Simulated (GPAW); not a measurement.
Planning a run of GPAW 26.7.0 on InP (F-43m). The input:

```python
import json
import numpy as np
from gpaw.mpi import world
from gpaw.response.g0w0 import G0W0

gw = G0W0('full.gpw',
    filename='gw',
    kpts=[0],
    bands=(7, 11),
    ecut=150,
    nbands=209,
    integrate_gamma='WS',
    ppa=True)
gw.calculate()
res = {mode: {k: v for k, v in r.items() if k != 'sigma_eskwn'}
       for mode, r in gw.all_results.items()}

if world.rank == 0:
    with open('result.json', 'w') as f:
        json.dump(res, f, default=lambda x: x.tolist())
```

The database entry behind the starting cell differs from later determinations by our own check (0.1 to 0.3 % short, probably kX units), so it need not match the best structure at ambient conditions.

```sh
mpirun -n 12 gpaw python run.py
```

The stored states that it reads are on a 6×6×6 mesh. The structure is cubic, space group F-43m (No. 216). Conventional cell: a = 5.861 Å, b = 5.861 Å, c = 5.861 Å, α = 90.00°, β = 90.00°, γ = 90.00°. Nearest to In lie 4 P at 2.54 Å. P has 4 In at 2.54 Å nearest. Farther neighbours are not listed.

**Question.** How long will it take on 12 MPI ranks of AMD EPYC 7R43, shared host, and how much memory?

It took 3.2 min; on shared hardware allow 96 s to 6.4 min. Peak host memory was 3.5 GiB.

The screening grows as filled bands × empty bands × pairs of k points, times the square of the screening basis for the matrix.

[Paths, hosts, dates, memory and timing lines, banners, echoed tables and standing remarks are left out of the program output.]

[Logs are printed without paths, hosts, clocks, repeated set-up lines and the standing remarks that a program may print on its own settings, such as how far it seeks lower states.]

[Runs of the session that timed out or met a known fault of the program may be left out.]

[Hosts, paths, dates, database ids (printed as entryN), source tags and the programs' standing remarks are cut or masked in the printed files.]
